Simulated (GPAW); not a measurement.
# Optical response of InP

Wanted: where InP starts to absorb, how strongly, and its refractive index. The cell comes from an older database entry, whose edges can differ from later determinations, mostly by under a per cent.

Calculated with GPAW 26.7.0; DFT, PBE, plane-wave PAW (GPAW data sets), scalar-relativistic, RPA, optical limit.

This is a report of a sequence of runs, with most program output left out.

The database entry behind the starting cell differs from later determinations by our own check (0.1 to 0.3 % short, probably kX units), so it need not match the best structure at ambient conditions.

## (1) The starting structure

Symmetry: F-43m, No. 216, cubic system. Conventional cell: a = 5.861 Å, b = 5.861 Å, c = 5.861 Å, α = 90.00°, β = 90.00°, γ = 90.00°. In has 4 P at 2.54 Å nearest. Nearest to P lie 4 In at 2.54 Å. Farther neighbours are not listed.

Coordinates:

```cif
data_structure
_symmetry_space_group_name_H-M 'F-43m'
_symmetry_Int_Tables_number 216
_cell_length_a 5.8610
_cell_length_b 5.8610
_cell_length_c 5.8610
_cell_angle_alpha 90.000
_cell_angle_beta 90.000
_cell_angle_gamma 90.000
_cell_volume 201.33
loop_
_atom_site_label
_atom_site_type_symbol
_atom_site_symmetry_multiplicity
_atom_site_Wyckoff_symbol
_atom_site_fract_x
_atom_site_fract_y
_atom_site_fract_z
_atom_site_occupancy
In1 In 4 a 0.00000 0.00000 0.00000 1
P1 P 4 c 0.25000 0.25000 0.25000 1
```

## (2) Ground state

The self-consistent density comes first; it also tells whether there is a gap, which decides the occupations and the need for a Drude term.

This step: DFT, PBE, plane-wave PAW (GPAW data sets), scalar-relativistic, ground state (GPAW 26.7.0).

Input file gs.py:

```python
from ase import Atoms
from ase.dft.bandgap import bandgap
from gpaw import GPAW, PW, FermiDirac

atoms = Atoms(['In', 'P'],
              cell=[[0.000000000000, 2.930500000000, 2.930500000000],
                    [2.930500000000, 0.000000000000, 2.930500000000],
                    [2.930500000000, 2.930500000000, 0.000000000000]],
              scaled_positions=[[0.000000000000, 0.000000000000, 0.000000000000],
                                [0.750000000000, 0.750000000000, 0.750000000000]],
              pbc=[True, True, True])
atoms.calc = GPAW(mode=PW(550), xc='PBE', kpts={'size': (7, 7, 7), 'gamma': True},
                  occupations=FermiDirac(0.05), maxiter=150, txt='gs.txt')
print('energy (eV)', atoms.get_potential_energy())
print('Fermi level (eV)', atoms.calc.get_fermi_level())
print('valence electrons', atoms.calc.get_number_of_electrons())
print('gap (eV)', bandgap(atoms.calc, output=None)[0])
print('direct gap (eV)', bandgap(atoms.calc, direct=True, output=None)[0])
atoms.calc.write('gs.gpw')
```

Command:

```
> OMP_NUM_THREADS=1 python gs.py
```

The job ended after 7.4 s (1 thread of Arm Neoverse V2, shared host; peak memory 0.14 GiB).

Numbers from this step:

| Property | Result |
| --- | --- |
| energy | -8.606 eV |
| Fermi energy | 5.303 eV |
| gap on the k-mesh | 0.7102 eV |
| direct gap on the mesh | 0.7102 eV |
| electrons | 18 |

There is a gap, 0.71 eV on this mesh (points off the mesh can give less), so no carriers' term is needed.

## (3) Bands for the response

The response needs many more empty bands than the density does.

This step: DFT, PBE, plane-wave PAW (GPAW data sets), scalar-relativistic, bands at fixed density (GPAW 26.7.0).

Input file nscf.py:

```python
from ase.dft.bandgap import bandgap
from gpaw import GPAW, FermiDirac

calc = GPAW('gs.gpw').fixed_density(kpts={'size': (11, 11, 11), 'gamma': True}, nbands=44, convergence={'bands': 38},
                                    occupations=FermiDirac(0.001), txt='nscf.txt')
print('gap (eV)', bandgap(calc, output=None)[0])
print('direct gap (eV)', bandgap(calc, direct=True, output=None)[0])
print('top band over the Fermi level (eV)', min(calc.get_eigenvalues(kpt=k)[37] for k in range(len(calc.get_ibz_k_points()))) - calc.get_fermi_level())
calc.write('full.gpw', mode='all')
```

Command:

```
> OMP_NUM_THREADS=1 python nscf.py
```

Wall time 82 s (1 thread); peak memory 0.22 GiB.

## (4) Dielectric function, RPA

Transitions between filled and empty bands, summed over the zone, give the optical response, so mesh, band count and broadening shape it.

The induced potential is part of this response.

This step: DFT, PBE, plane-wave PAW (GPAW data sets), scalar-relativistic, RPA, optical limit (GPAW 26.7.0).

Input file df.py:

```python
from gpaw.response.df import DielectricFunction

df = DielectricFunction('full.gpw', frequencies={'type': 'nonlinear', 'domega0': 0.03, 'omega2': 8},
                        ecut=50,
                        eta=0.12,
                        nbands=38,
                        txt='df.txt')
for direction in ['x', 'z']:
    df.get_dielectric_function(xc='RPA', direction=direction, filename=f'df_{direction}.csv')
```

Command:

```
> OMP_NUM_THREADS=1 python df.py
```

It took 9.9 s on 1 thread; peak memory 0.28 GiB.

Numbers from this step:

- electronic dielectric constant ε∞, mean over x, y and z (by symmetry where fewer were run): 11.4

Sum at mesh points, not converged in k; values under the direct gap are tails of Lorentzian lines. Table of Im ε, E ∥ x or z by photon energy; read off at these points:

| photon energy (eV) | Im ε, E ∥ x or z |
| --- | --- |
| 0.000 | 0 |
| 0.250 | 0.266 |
| 0.500 | 1.15 |
| 0.750 | 4.02 |
| 1.000 | 1.02 |
| 1.250 | 1.12 |
| 1.500 | 4.20 |
| 1.750 | 2.11 |
| 2.000 | 4.37 |
| 2.250 | 5.83 |
| 2.500 | 9.25 |
| 2.750 | 7.67 |
| 3.000 | 8.25 |
| 3.250 | 10.2 |
| 3.500 | 6.74 |
| 3.750 | 9.36 |
| 4.000 | 14.5 |
| 4.250 | 17.4 |
| 4.500 | 10.9 |
| 4.750 | 13.7 |
| 4.887 | 15.6 |
| 5.000 | 14.0 |
| 5.250 | 7.38 |
| 5.500 | 7.98 |
| 5.750 | 7.38 |
| 6.000 | 5.80 |
| 6.250 | 6.19 |
| 6.500 | 6.60 |
| 6.750 | 4.50 |
| 7.000 | 3.73 |
| 7.250 | 3.21 |
| 7.500 | 3.36 |
| 7.750 | 2.68 |
| 8.000 | 2.07 |
| 8.250 | 2.52 |
| 8.500 | 2.31 |
| 8.750 | 1.92 |
| 9.000 | 1.95 |
| 9.250 | 1.60 |
| 9.500 | 1.26 |
| 9.750 | 1.30 |
| 10.000 | 1.43 |
| 10.250 | 1.39 |
| 10.500 | 1.05 |
| 10.750 | 1.02 |
| 11.000 | 0.879 |
| 11.250 | 0.727 |
| 11.500 | 0.670 |
| 11.750 | 0.735 |
| 12.000 | 0.554 |
| 12.250 | 0.575 |
| 12.500 | 0.541 |
| 12.750 | 0.496 |
| 13.000 | 0.516 |
| 13.250 | 0.513 |
| 13.500 | 0.529 |
| 13.750 | 0.471 |

The reflectivity at normal incidence, E ∥ x or z has structure finer than the step of the table below, so its rows give means over 0.25 eV, whole bins alone (the curve runs from 0 to 14.0 eV). Peaks (eV: height): 4.334: 50.1, 5.077: 57.0, 5.816: 48.8, 6.710: 56.0, 7.847: 52.1, 9.350: 50.8, 11.103: 48.6.

Sum at mesh points, not converged in k. The reflectivity at normal incidence, E ∥ x or z by photon energy; means over each step:

| photon energy (eV) | reflectivity at normal incidence, E ∥ x or z (%) |
| --- | --- |
| 0.25 | 29.9 |
| 0.50 | 31.4 |
| 0.75 | 29.0 |
| 1.00 | 27.1 |
| 1.25 | 30.1 |
| 1.50 | 31.6 |
| 1.75 | 29.9 |
| 2.00 | 34.3 |
| 2.25 | 34.8 |
| 2.50 | 36.1 |
| 2.75 | 34.0 |
| 3.00 | 34.8 |
| 3.25 | 36.0 |
| 3.50 | 31.7 |
| 3.75 | 36.4 |
| 4.00 | 42.8 |
| 4.25 | 48.2 |
| 4.50 | 43.6 |
| 4.75 | 44.4 |
| 5.00 | 54.7 |
| 5.25 | 50.8 |
| 5.50 | 44.0 |
| 5.75 | 48.1 |
| 6.00 | 44.6 |
| 6.25 | 44.1 |
| 6.50 | 46.2 |
| 6.75 | 54.7 |
| 7.00 | 50.6 |
| 7.25 | 49.9 |
| 7.50 | 47.5 |
| 7.75 | 51.4 |
| 8.00 | 48.1 |
| 8.25 | 40.6 |
| 8.50 | 46.2 |
| 8.75 | 45.0 |
| 9.00 | 45.5 |
| 9.25 | 49.4 |
| 9.50 | 48.5 |
| 9.75 | 41.0 |
| 10.00 | 39.3 |
| 10.25 | 43.1 |
| 10.50 | 45.9 |
| 10.75 | 44.7 |
| 11.00 | 46.8 |
| 11.25 | 46.0 |
| 11.50 | 42.6 |
| 11.75 | 41.0 |
| 12.00 | 42.4 |
| 12.25 | 37.9 |
| 12.50 | 35.7 |
| 12.75 | 33.8 |
| 13.00 | 28.6 |
| 13.25 | 27.1 |
| 13.50 | 25.9 |
| 13.75 | 28.9 |

Sum at mesh points, not converged in k; values under the direct gap are tails of Lorentzian lines. Table of loss function −Im 1/ε at q → 0, E ∥ x or z by energy loss; read off at these points:

| energy loss (eV) | loss function −Im 1/ε at q → 0, E ∥ x or z |
| --- | --- |
| 0.0 | 0 |
| 0.5 | 0.00730 |
| 1.0 | 0.0102 |
| 1.5 | 0.0253 |
| 2.0 | 0.0204 |
| 2.5 | 0.0460 |
| 3.0 | 0.0510 |
| 3.5 | 0.0627 |
| 4.0 | 0.0468 |
| 4.5 | 0.0919 |
| 5.0 | 0.0642 |
| 5.5 | 0.120 |
| 6.0 | 0.149 |
| 6.5 | 0.135 |
| 7.0 | 0.168 |
| 7.5 | 0.198 |
| 8.0 | 0.254 |
| 8.5 | 0.255 |
| 9.0 | 0.290 |
| 9.5 | 0.362 |
| 10.0 | 0.456 |
| 10.5 | 0.464 |
| 11.0 | 0.529 |
| 11.5 | 0.786 |
| 12.0 | 0.996 |
| 12.5 | 1.36 |
| 13.0 | 1.77 |
| 13.5 | 1.80 |

The Im ε, E ∥ x or z has structure finer than the step of the table below, so its rows give means over 0.5 eV, whole bins alone (the curve runs from 0 to 14.0 eV). Peaks (eV: height): without local fields 0.72: 4.36, 3.18: 11.4, 4.20: 21.7, 4.84: 18.6; with local fields 0.72: 4.37, 1.52: 4.48, 3.22: 10.4, 4.24: 17.4, 4.89: 15.6.

Sum at mesh points, not converged in k; values under the direct gap are tails of Lorentzian lines. Im ε, E ∥ x or z against photon energy; means over each step:

| photon energy (eV) | without local fields | with local fields |
| --- | --- | --- |
| 0.5 | 1.76 | 1.75 |
| 1.0 | 1.53 | 1.51 |
| 1.5 | 2.91 | 2.82 |
| 2.0 | 4.52 | 4.23 |
| 2.5 | 8.51 | 7.90 |
| 3.0 | 9.74 | 8.87 |
| 3.5 | 9.21 | 8.17 |
| 4.0 | 17.8 | 13.9 |
| 4.5 | 15.8 | 13.0 |
| 5.0 | 14.0 | 12.5 |
| 5.5 | 9.55 | 7.62 |
| 6.0 | 7.37 | 6.26 |
| 6.5 | 6.15 | 6.01 |
| 7.0 | 3.75 | 3.78 |
| 7.5 | 3.17 | 3.14 |
| 8.0 | 2.39 | 2.27 |
| 8.5 | 2.18 | 2.31 |
| 9.0 | 1.71 | 1.90 |
| 9.5 | 1.25 | 1.32 |
| 10.0 | 1.31 | 1.41 |
| 10.5 | 0.887 | 1.12 |
| 11.0 | 0.694 | 0.862 |
| 11.5 | 0.631 | 0.713 |
| 12.0 | 0.532 | 0.599 |
| 12.5 | 0.473 | 0.538 |
| 13.0 | 0.438 | 0.506 |
| 13.5 | 0.344 | 0.512 |

At chosen wavelengths:

| wavelength (nm) | n | k | R (%) | 1/α |
| --- | --- | --- | --- | --- |
| 1550 | 3.05 | 0.493 | 26.7 | 251 nm |
| 800 | 3.39 | 0.657 | 31.2 | 97 nm |
| 633 | 3.74 | 0.471 | 34.1 | 107 nm |
| 532 | 3.74 | 0.890 | 35.7 | 48 nm |
| 450 | 3.39 | 1.140 | 34.1 | 31 nm |
| 405 | 3.41 | 1.282 | 35.3 | 25 nm |
| 365 | 2.87 | 1.392 | 32.2 | 21 nm |

Below the direct gap, k and the depth come from the tails of the Lorentzian lines, not from transitions.

Rows near the edge hang on the gap, which this functional as a rule makes too small, and phonon-assisted absorption is left out.

## (5) Summary of results

| Quantity | Value |
| --- | --- |
| electronic dielectric constant ε∞, mean over x, y and z (by symmetry where fewer were run) (RPA) | 11.4 |

**Reading.** At this level (PBE, RPA) InP has ε∞ = 11.4 and n = 3.05 at 1550 nm. On the mesh the gap is 0.71 eV and the least direct gap 0.71 eV. Local fields change the static value along x from 12.46 to 11.40 (-9 %). Excitons and phonon-assisted transitions are missing; PBE gaps are as a rule too small, which pulls the onset down and ε∞ up. Spin-orbit coupling is left out although heavy atoms are present. The sum runs over mesh points 0.17 Å⁻¹ apart with no interpolation, so peaks are partly noise of the mesh; over so small a direct gap single mesh points weigh heavily, so ε∞, n and their changes from run to run can be far off.

[Machine, clock and banner lines and Python warnings are left out of the logs.]

[Logs are printed without paths, hosts, clocks, repeated set-up lines and the standing remarks that a program may print on its own settings, such as how far it seeks lower states.]

[Hosts, paths, dates, database ids (printed as entryN), source tags and the programs' standing remarks are cut or masked in the printed files.]
